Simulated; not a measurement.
**BP: dynamical quadrupoles**

Aim: the second moment of the charge that a moving atom induces in BP.

Program: an electronic-structure code. Level of theory: DFT LDA, scalar-relativistic, plane waves, norm-conserving pseudopotentials. Results are calculated unless marked as measured.

### Step 1. Set-up

It takes space group F-43m (No. 216, cubic). The conventional cell has a = 4.538 Å, b = 4.538 Å, c = 4.538 Å, α = 90.00°, β = 90.00°, γ = 90.00°. Nearest to B lie 4 P at 1.97 Å. Nearest to P lie 4 B at 1.97 Å. Farther neighbours are not listed.

### Step 2. The cell as tabulated

The cell keeps its given size, so that the results do not carry the functional's error in volume. Symmetry or small forces leave the ions in place.

input.yaml reads:

```yaml
crystal:
  lattice:
    - [0.0, 2.269, 2.269]
    - [2.269, 0.0, 2.269]
    - [2.269, 2.269, 0.0]
  atoms:
    - { symbol: B, position: [0.0, 0.0, 0.0] }
    - { symbol: P, position: [0.75, 0.75, 0.75] }
kpoints:
  mp_grid: { grid: [10, 10, 10] }
hamiltonian:
  xc: lda
  pseudopotentials: { kind: nc }
scf:
  occupations: { method: gaussian, width: 0.02 }
output:
  forces: true
  stress: true
  eigenvalues: true
  populations: true
  write_density: true
  write_potential: true
  elf: true
  volumetric_format: npy
```

Launch:

```sh
> dft run input.yaml --threads 8 --pin off --max-ram 14336MiB --backend cpu --events-out ev --progress --plain --runs-dir out
```

Numbers of over 12 decimals in the logs are rounded to 6 here.

Output:

```text
Engine: dft, aarch64-unknown-linux-gnu
Pseudopotentials: kind: nc
Pseudopotential: B, nc, valence charge 3, recommended cutoff 1034.032677 eV (normal), B.nc.paw (PseudoDojo's, or run here from an input of PseudoDojo's)
Pseudopotential: P, nc, valence charge 5, recommended cutoff 653.07327 eV (normal), P.nc.paw (PseudoDojo's, or run here from an input of PseudoDojo's)
Functional definition: SPW92
  exchange = slater_x
  correlation = pw_c
Crystal: 2 atoms, lattice volume = 23.363 Å³
Basis set: ecut = 1034.032677 eV, 1807 PW (Γ)
Bands: 8, of which v1, the nominal top of the filled ones, is band 4 counted from 1 (3 counted from 0)
Symmetry: 24 space group operations
Space group: F-43m (ITA 216), of the structure as read, at distance tolerance 2.9e-5 Å
k-points: 47 of 1000 (time reversal used)
Non-local potential: B, projectors of the file, l = 0: 2, l = 1: 2
Non-local potential: P, projectors of the file, l = 0: 2, l = 1: 2, l = 2: 2
Initial density: superposition of atomic densities (chi_scale 0.1, normalization cell, long waves kept (reshape's long-wave potential 0.00 eV rms))
Initial wavefunctions: pseudopotential atomic-orbital guess
Functional: x = slater, c = lda
SCF iter   1: F=—  HF=-271.446730 eV  |F-HF|=—  |Δ(HF+E_count)|=         —  Δρ=9.47e-2  dr2=2.37e0  ethr=3.10e-3  ⟨swp⟩=6.3  Hψ=3574  notcnv=0
preconditioner: auto → none  [insulator: Δε(μ)=2.011 eV  Ē_g=12.879 eV  σ=0.020 eV  W_gap=1.00  n_scr=0 (ndim 8)  ℏωp=21.7 eV  f_vac=0.000  D(μ)=0.00/eV (n_scr^D=0)  ε∞_Penn≈3.8]
SCF iter   2: F=—  HF=-270.680944 eV  |F-HF|=—  |Δ(HF+E_count)|=   7.66e-1  Δρ=3.02e-2  dr2=1.61e-1  ethr=3.10e-3  ⟨swp⟩=3.1  Hψ=1274  notcnv=0
SCF iter   3: F=—  HF=-270.635641 eV  |F-HF|=—  |Δ(HF+E_count)|=   4.53e-2  Δρ=1.18e-2  dr2=1.96e-2  ethr=2.01e-3  ⟨swp⟩=3.0  Hψ=742  notcnv=0
SCF iter   4: F=—  HF=-270.630803 eV  |F-HF|=—  |Δ(HF+E_count)|=   4.84e-3  Δρ=1.54e-3  dr2=2.48e-4  ethr=2.45e-4  ⟨swp⟩=2.8  Hψ=655  notcnv=0
SCF iter   5: F=—  HF=-270.630795 eV  |F-HF|=—  |Δ(HF+E_count)|=   7.99e-6  Δρ=9.92e-5  dr2=1.66e-6  ethr=3.10e-6  ⟨swp⟩=2.0  Hψ=485  notcnv=0
SCF iter   6: F=—  HF=-270.630795 eV  |F-HF|=—  |Δ(HF+E_count)|=   2.33e-7  Δρ=8.90e-6  dr2=8.25e-9  ethr=1.25e-9  ⟨swp⟩=11.5  Hψ=3080  notcnv=0
SCF iter   7: F=-270.630795 eV  HF=-270.630795 eV  |F-HF|=3.04e-11  |Δ(HF+E_count)|=   1.98e-9  Δρ=5.21e-7  dr2=6.33e-11  ethr=1.03e-10  ⟨swp⟩=6.1  Hψ=1900  notcnv=0
SCF 1 converged in 7 iterations: F = -270.630795 eV  dr2 = 6.33e-11
SCF converged after 7 iterations
Free energy (F): -270.630795 eV
Harris-Foulkes:  -270.630795 eV  (|F-HF|=3.04e-11)
Internal energy: -270.630795 eV  (E = F + TS)
E sigma→0 (E₀):  -270.630795 eV
Fermi energy:    9.622665 eV
--- Per-component energies (eV) ---
  E_band       = 20.485345
  E_kinetic    = 126.894922
  E_local      = -68.007466  (includes V_loc(G=0)·N_el)
  E_nonlocal   = 29.236093
  E_hartree    = 17.090587
  E_xc         = -90.353413
  E_vxc        = -101.819325  (∫ρ·V_xc dr)
  E_ewald      = -285.491518
  E_smearing   = -0.000000  (= −TS)
  E_closure    = 0.000000  (closes the sum)
  Σ components = -270.630795   (vs F -270.630795, Δ=0.00e0)
--- Forces (eV/Å), atoms counted from 1 ---
  atom   1  B     -0.00000000     0.00000000     0.00000000
  atom   2  P      0.00000000     0.00000000    -0.00000000
  max |Σ_I F_I| component: 2.96e-16 eV/Å
--- Stress (GPa, compression-positive) ---
       -5.535128      -0.000000      -0.000000
       -0.000000      -5.535128       0.000000
       -0.000000       0.000000      -5.535128
  P = ⅓ Tr σ = -5.5351 GPa (-55.351 kbar)
--- Band table (eV; the first three rows and the last of 47) ---
  k-point 0: bands = ["-6.3751", "9.0223", "9.0223", "9.0223", "12.4091", "12.4091", "12.4091", "16.3631"]
  k-point 1: bands = ["-6.1951", "7.7323", "8.7295", "8.7295", "12.8133", "12.8133", "12.8298", "16.8765"]
  k-point 2: bands = ["-5.6620", "5.4019", "8.1738", "8.1738", "13.0244", "13.5256", "13.5256", "18.0013"]
  k-point 46: bands = ["-1.2991", "1.0140", "3.4876", "3.6480", "13.5724", "14.3469", "17.2234", "17.6040"]
--- Löwdin populations: 2 sites ---
  site symbol       q [e]
     0      B      3.6537
     1      P      4.2902
  spilling = 0.007020 (of n_electrons = 8.000000)
```

Wall time 0.67 s (8 threads of Arm Neoverse V2, shared host); peak memory 0.37 GiB; 4.5 s of CPU time.

This step gave:

```yaml
free_energy: -270.6308 eV
pressure: -5.535 GPa
energy_per_atom: -135.3154 eV
volume_per_atom: 11.68 Å³
vbm_k: 0, 0, 0
cbm_k: 0, 0.4, 0.4
gap_on_the_ground_state_mesh: 1.201 eV
direct_gap_on_the_ground_state_mesh: 3.387 eV
```

Valence density in the ac plane of a cell with a along [110], b along [-110] and c along [001] of the cube at fractional y = 0.000, with atoms of B and P within 0.2 Å of it. It is the smooth field of the valence electrons, not physical close to the nuclei.

Values in e/Å³, 7 rows by 16 columns, each cell a mean:
```
0.60 0.50 0.27 0.15 0.13 0.21 0.40 0.59 0.60 0.50 0.27 0.15 0.13 0.21 0.40 0.59
0.31 0.21 0.11 0.05 0.05 0.08 0.16 0.28 0.31 0.21 0.11 0.05 0.05 0.08 0.16 0.28
0.10 0.09 0.08 0.08 0.09 0.08 0.08 0.09 0.10 0.09 0.08 0.08 0.09 0.08 0.08 0.09
0.06 0.10 0.20 0.34 0.38 0.26 0.13 0.07 0.06 0.10 0.20 0.34 0.38 0.26 0.13 0.07
0.14 0.26 0.49 0.48 0.43 0.53 0.36 0.17 0.14 0.26 0.49 0.48 0.43 0.53 0.36 0.17
0.45 0.61 0.83 0.50 0.33 0.77 0.72 0.50 0.45 0.61 0.83 0.50 0.33 0.77 0.72 0.50
0.57 0.78 0.68 0.57 0.53 0.63 0.75 0.71 0.57 0.78 0.68 0.57 0.53 0.63 0.75 0.71
```
Columns run along a (6.4 Å), rows up along c (4.5 Å), edges of the conventional cell, whose origin can differ from the input's. Atoms in or near the plane, at fractional coordinates: B at (0.50, 0.00), B at (0.00, 0.00), P at (0.75, 0.25), P at (0.25, 0.25).

ELF in the ac plane of a cell with a along [110], b along [-110] and c along [001] of the cube at fractional y = 0.000, with atoms of B and P within 0.2 Å of it. It is the smooth field of the valence electrons, not physical close to the nuclei.

Ten even steps from '0' (0.02) to '9' (0.93), each cell a mean:
```
135423441135423441
543100245543100245
541000135541000135
210000012210000012
000010000000010000
001343200001343200
013676520013676520
135434542135434542
467300575467300575
689714997689714997
489968995489968995
048867871048867871
```
Columns run along a (6.4 Å), rows up along c (4.5 Å), edges of the conventional cell, whose origin can differ from the input's. Atoms in or near the plane, at fractional coordinates: B at (0.50, 0.00), B at (0.00, 0.00), P at (0.75, 0.25), P at (0.25, 0.25).

Electrostatic potential energy in the ac plane of a cell with a along [110], b along [-110] and c along [001] of the cube at fractional y = 0.000, with atoms of B and P within 0.2 Å of it. With pseudopotentials it is smooth inside the atoms' cores, unlike the true potential.

Ten even steps from '_' (-76 eV) to '@' (12 eV), each cell a mean:
```
--**@@@@@@@@@@%%==--**@@@@@@@@@@%%==
##%%@@@@@@@@@@@@%%##%%@@@@@@@@@@@@%%
@@@@@@@@@@@@@@@@@@@@@@@@@@@@@@@@@@@@
@@@@@@@@@@@@@@@@@@@@@@@@@@@@@@@@@@@@
@@@@@@@@@@@@@@@@@@@@@@@@@@@@@@@@@@@@
@@@@@@@@@@@@@@@@@@@@@@@@@@@@@@@@@@@@
@@@@@@%%##%%@@@@@@@@@@@@%%##%%@@@@@@
@@@@%%++--==##@@@@@@@@%%++--==##@@@@
@@@@##::____++%%@@@@@@##::____++%%@@
@@@@##--__..**%%@@@@@@##--__..**%%@@
**##%%##++**%%%%****##%%##++**%%%%**
..++%%@@%%@@@@##--..++%%@@%%@@@@##--
```
Columns run along a (6.4 Å; values clipped at the 3rd and 97th percentile), rows up along c (4.5 Å), edges of the conventional cell, whose origin can differ from the input's. Atoms in or near the plane, at fractional coordinates: B at (0.50, 0.00), B at (0.00, 0.00), P at (0.75, 0.25), P at (0.25, 0.25).

### Step 3. Dynamical quadrupoles, k-mesh 10×10×10

Beyond the dipole, a moving atom induces a quadrupole, which enters the long-range coupling of acoustic modes.

input.yaml, the sections that differ from step 2:

```yaml
scf:
  occupations: { method: fixed }
output:
  eigenvalues: true
phonons:
  method: dfpt
  dielectric: true
  rigid_motions: translations
  dynamical_quadrupoles: true
# crystal, kpoints, hamiltonian: as in step 2
```

Output:

```text
[...]
Crystal: 2 atoms, lattice volume = 23.363 Å³
Basis set: ecut = 1034.032677 eV, 1807 PW (Γ), exchange–correlation on 72×72×72 points (8 copies of the dense FFT grid, shifted against one another)
Bands: 8, of which v1, the nominal top of the filled ones, is band 4 counted from 1 (3 counted from 0)
Symmetry: 24 space group operations
k-points: 171 of 1000 (irreducible under 4 space group operations, time reversal used)
[...]
SCF iter   1: F=—  HF=-271.446747 eV  |F-HF|=—  |Δ(HF+E_count)|=         —  Δρ=9.47e-2  dr2=2.37e0  ethr=3.10e-3  ⟨swp⟩=4.2  Hψ=9897  notcnv=0  defer=296
[...]
SCF iter   8: F=-270.630795 eV  HF=-270.630795 eV  |F-HF|=5.68e-14  |Δ(HF+E_count)|=  2.03e-11  Δρ=4.89e-8  dr2=2.43e-13  ethr=1.00e-12  ⟨swp⟩=4.0  Hψ=5994  notcnv=0
SCF 1 converged in 8 iterations: F = -270.630795 eV  dr2 = 2.43e-13
NSCF: frozen V_eff on 2 k-points
DFPT response loops at Γ: preconditioner auto → none (the input reference at scf.mixing.eps_inf says where Resta's filter doesn't serve); β = 0.50; Broyden in place of MSR1
phonons.dynamical_quadrupoles, q = [0.0130, 0.0213, 0.0181]: solved on the whole k mesh, with every displacement of the atoms that it solves, because it does not carry the k mesh onto itself
[...]
DFPT response loops at q = (0.013044, 0.021344, 0.018050) (fractional): preconditioner auto → none (the input reference at scf.mixing.eps_inf says where Resta's filter doesn't serve); β = 0.50; Anderson in place of MSR1; while a model of the screening serves, it and β = 1 on shorter waves in the place of filter and β
[...]
SCF converged after 8 iterations
Free energy (F): -270.630795 eV
[...]
Internal energy: -270.630795 eV  (E = F + TS)
E sigma→0 (E₀):  -270.630795 eV
Fermi energy:    9.022265 eV
[...]
--- Band table (eV; the first three rows and the last of 171) ---
[...]
--- Phonons (Γ-DFPT): 2 representative perturbations + reference, on 171 of 1000 k-points (Σ response iterations 11) ---
  k mesh reduced under 4 symmetry operations, with k and −k counted as one. Each operation leaves every solved perturbation unchanged. A smaller set is not considered because the run solves the response to a homogeneous field
  ASR residual: 2.380e-5 → 0.000e0 eV/Å²; symmetrization residual: 2.795e-6 eV/Å²
  ASR residual per site (eV/Å²): 2.38e-5 2.19e-5
  Γ frequencies (cm⁻¹): 0.00 0.00 0.00 793.77 793.77 793.77
  ε∞ (high-frequency dielectric tensor):
        9.105746     0.000000     0.000000
       -0.000000     9.105746     0.000000
        0.000000     0.000000     9.105746
  ε⁰ (static dielectric tensor: ions relaxed, cell fixed):
        9.225313     0.000000     0.000000
       -0.000000     9.225313     0.000000
        0.000000     0.000000     9.225313
  ε⁰ − ε∞ (ionic part):
        0.119567    -0.000000     0.000000
       -0.000000     0.119567     0.000000
        0.000000     0.000000     0.119567
  softest optical mode at Γ: 793.77 cm⁻¹; the repairs (sum rule, projections) moved no ω² at Γ by more than (1.01 cm⁻¹)²
  Born effective charges Z* (e; rows j = field, columns β = displacement):
    site 0:
        -0.53538    0.00000   -0.00000
         0.00000   -0.53538   -0.00000
        -0.00000   -0.00000   -0.53538
    site 1:
         0.53538   -0.00000    0.00000
        -0.00000    0.53538    0.00000
         0.00000    0.00000    0.53538
  Z* charge neutrality: 7.243e-6 e pre-enforcement
  k-mesh period / interband length: 32.1 Å / 2.28 Å = 14.08 at k = (0.0000, 0.0000, 0.0000), direct gap 3.387 eV — 14 or more, which is no proof of convergence
  optical modes at Γ without the LO–TO term, one row a degenerate level:
      ω (cm⁻¹)  modes    IR ((D/Å)²/amu)
        793.77      3             2.4757
  optical modes at Γ + LO–TO along q̂ = [1.0000, 0.0000, 0.0000]:
      ω (cm⁻¹)  modes    IR ((D/Å)²/amu)
        793.77      2             1.6505
        798.96      1             0.8252
  optical modes at Γ + LO–TO along q̂ = [0.0000, 1.0000, 0.0000]:
      ω (cm⁻¹)  modes    IR ((D/Å)²/amu)
        793.77      2             1.6505
        798.96      1             0.8252
  optical modes at Γ + LO–TO along q̂ = [0.0000, 0.0000, 1.0000]:
      ω (cm⁻¹)  modes    IR ((D/Å)²/amu)
        793.77      2             1.6505
        798.96      1             0.8252
  Dynamical quadrupoles Q (e·Å), at zero macroscopic field:
    site 0          xx        yy        zz        yz        xz        xy
      x         0.0000    0.0000    0.0000   -3.4219    0.0000   -0.0000
      y        -0.0000    0.0000   -0.0000   -0.0000   -3.4219    0.0000
      z         0.0000    0.0000    0.0000   -0.0000   -0.0000   -3.4219
    site 1          xx        yy        zz        yz        xz        xy
      x        -0.0000   -0.0000   -0.0000    3.4978   -0.0000    0.0000
      y         0.0000    0.0000    0.0000    0.0000    3.4978   -0.0000
      z        -0.0000   -0.0000    0.0000    0.0000    0.0000    3.4978
  Q's dependence on the step in q: 8.64e-3 e·Å; a scale of what the loops' stops leave: 4.03e-5 e·Å; fit residual: 2.69e-5 e·Å
  Born charges from the same solves miss those of the field response on the same k-mesh (before the sum rule is enforced) by 7.31e-3 e
  Clamped-ion proper piezoelectric tensor, from the sum of Q over the cell (C/m²):
                    xx        yy        zz        yz        xz        xy
      x        0.00000  -0.00000  -0.00000  -0.02601   0.00000  -0.00000
      y       -0.00000   0.00000  -0.00000   0.00000  -0.02601   0.00000
      z        0.00000  -0.00000   0.00000  -0.00000   0.00000  -0.02601
```

The job ended after 2.4 min (8 threads; peak memory 5.9 GiB; 18 min of CPU time).

Numbers from this step:

| Property | Result |
| --- | --- |
| Γ frequencies | 0, 0, 0, 793.8, 793.8, 793.8 cm⁻¹ (negative: imaginary), no LO-TO term |
| point group | -43m |

ε∞:

```
9.11 0.00 0.00
0.00 9.11 0.00
0.00 0.00 9.11
```

Born charge (rows field, columns displacement) (e), principal values of the symmetric part by kind of site:

```tsv
atom	atoms with these values	low	middle	high	mean
B1	1	-0.5354	-0.5354	-0.5354	-0.5354
P2	1	0.5354	0.5354	0.5354	0.5354
```

In full for B1:

```
-0.5354  0.0000  0.0000
 0.0000 -0.5354  0.0000
 0.0000  0.0000 -0.5354
```

ε₀ (ions relaxed, fixed cell):

```
9.23 0.00 0.00
0.00 9.23 0.00
0.00 0.00 9.23
```

No LO-TO term; unit eigenvectors of the mass-weighted matrix. The modes at Γ (shares of kinetic energy by element, %):

```tsv
mode	frequency (cm⁻¹)	symmetry	B %	P %
1	0.0	T2	26	74
2	0.0	T2	26	74
3	0.0	T2	26	74
4	793.8	T2	74	26
5	793.8	T2	74	26
6	793.8	T2	74	26
```

Displacements in mode 6 (793.8 cm⁻¹), the largest set to 1:
```
B1   0.00  1.00  0.00
P2   0.00 -0.35  0.00
```

Transverse modes. Lines of the infrared spectrum (strongest = 100):

```tsv
position (cm⁻¹)	label	IR intensity ((D/A)^2/amu), degenerate modes summed, relative
794	T2	100
```

The reflectivity, E along x has structure finer than the step of the table below, so its rows give means over 50 cm⁻¹, whole bins alone (the curve runs from 5 to 1320 cm⁻¹). Peaks (cm⁻¹: height): 790.5: 0.32.

Lorentz oscillators from the run's modes, damping 2 % of each frequency (typed, at least 3 cm⁻¹). Reflectivity, E along x against wavenumber; means over each step:

```tsv
wavenumber (cm⁻¹)	reflectivity, E along x
50	0.255
100	0.255
150	0.255
200	0.255
250	0.255
300	0.255
350	0.255
400	0.255
450	0.256
500	0.256
550	0.257
600	0.258
650	0.260
700	0.263
750	0.276
800	0.254
850	0.234
900	0.243
950	0.246
1000	0.248
1050	0.249
1100	0.249
1150	0.25
1200	0.25
1250	0.251
```

Quadrupole components over 0.05 e·Å (displacement β, moment γδ):

```tsv
atom	β	γδ	Q (e·Å)
B1	x	yz	-3.42
B1	y	xz	-3.42
B1	z	xy	-3.42
P2	x	yz	3.50
P2	y	xz	3.50
P2	z	xy	3.50
```

(Continued in part 2 of 2.)

[Launcher and loader lines and one remark on files are left out of these logs.]

[Logs are printed without paths, hosts, clocks, repeated set-up lines and the standing remarks that a program may print on its own settings, such as how far it seeks lower states.]

[Hosts, paths, dates, database ids (printed as entryN), source tags and the programs' standing remarks are cut or masked in the printed files.]
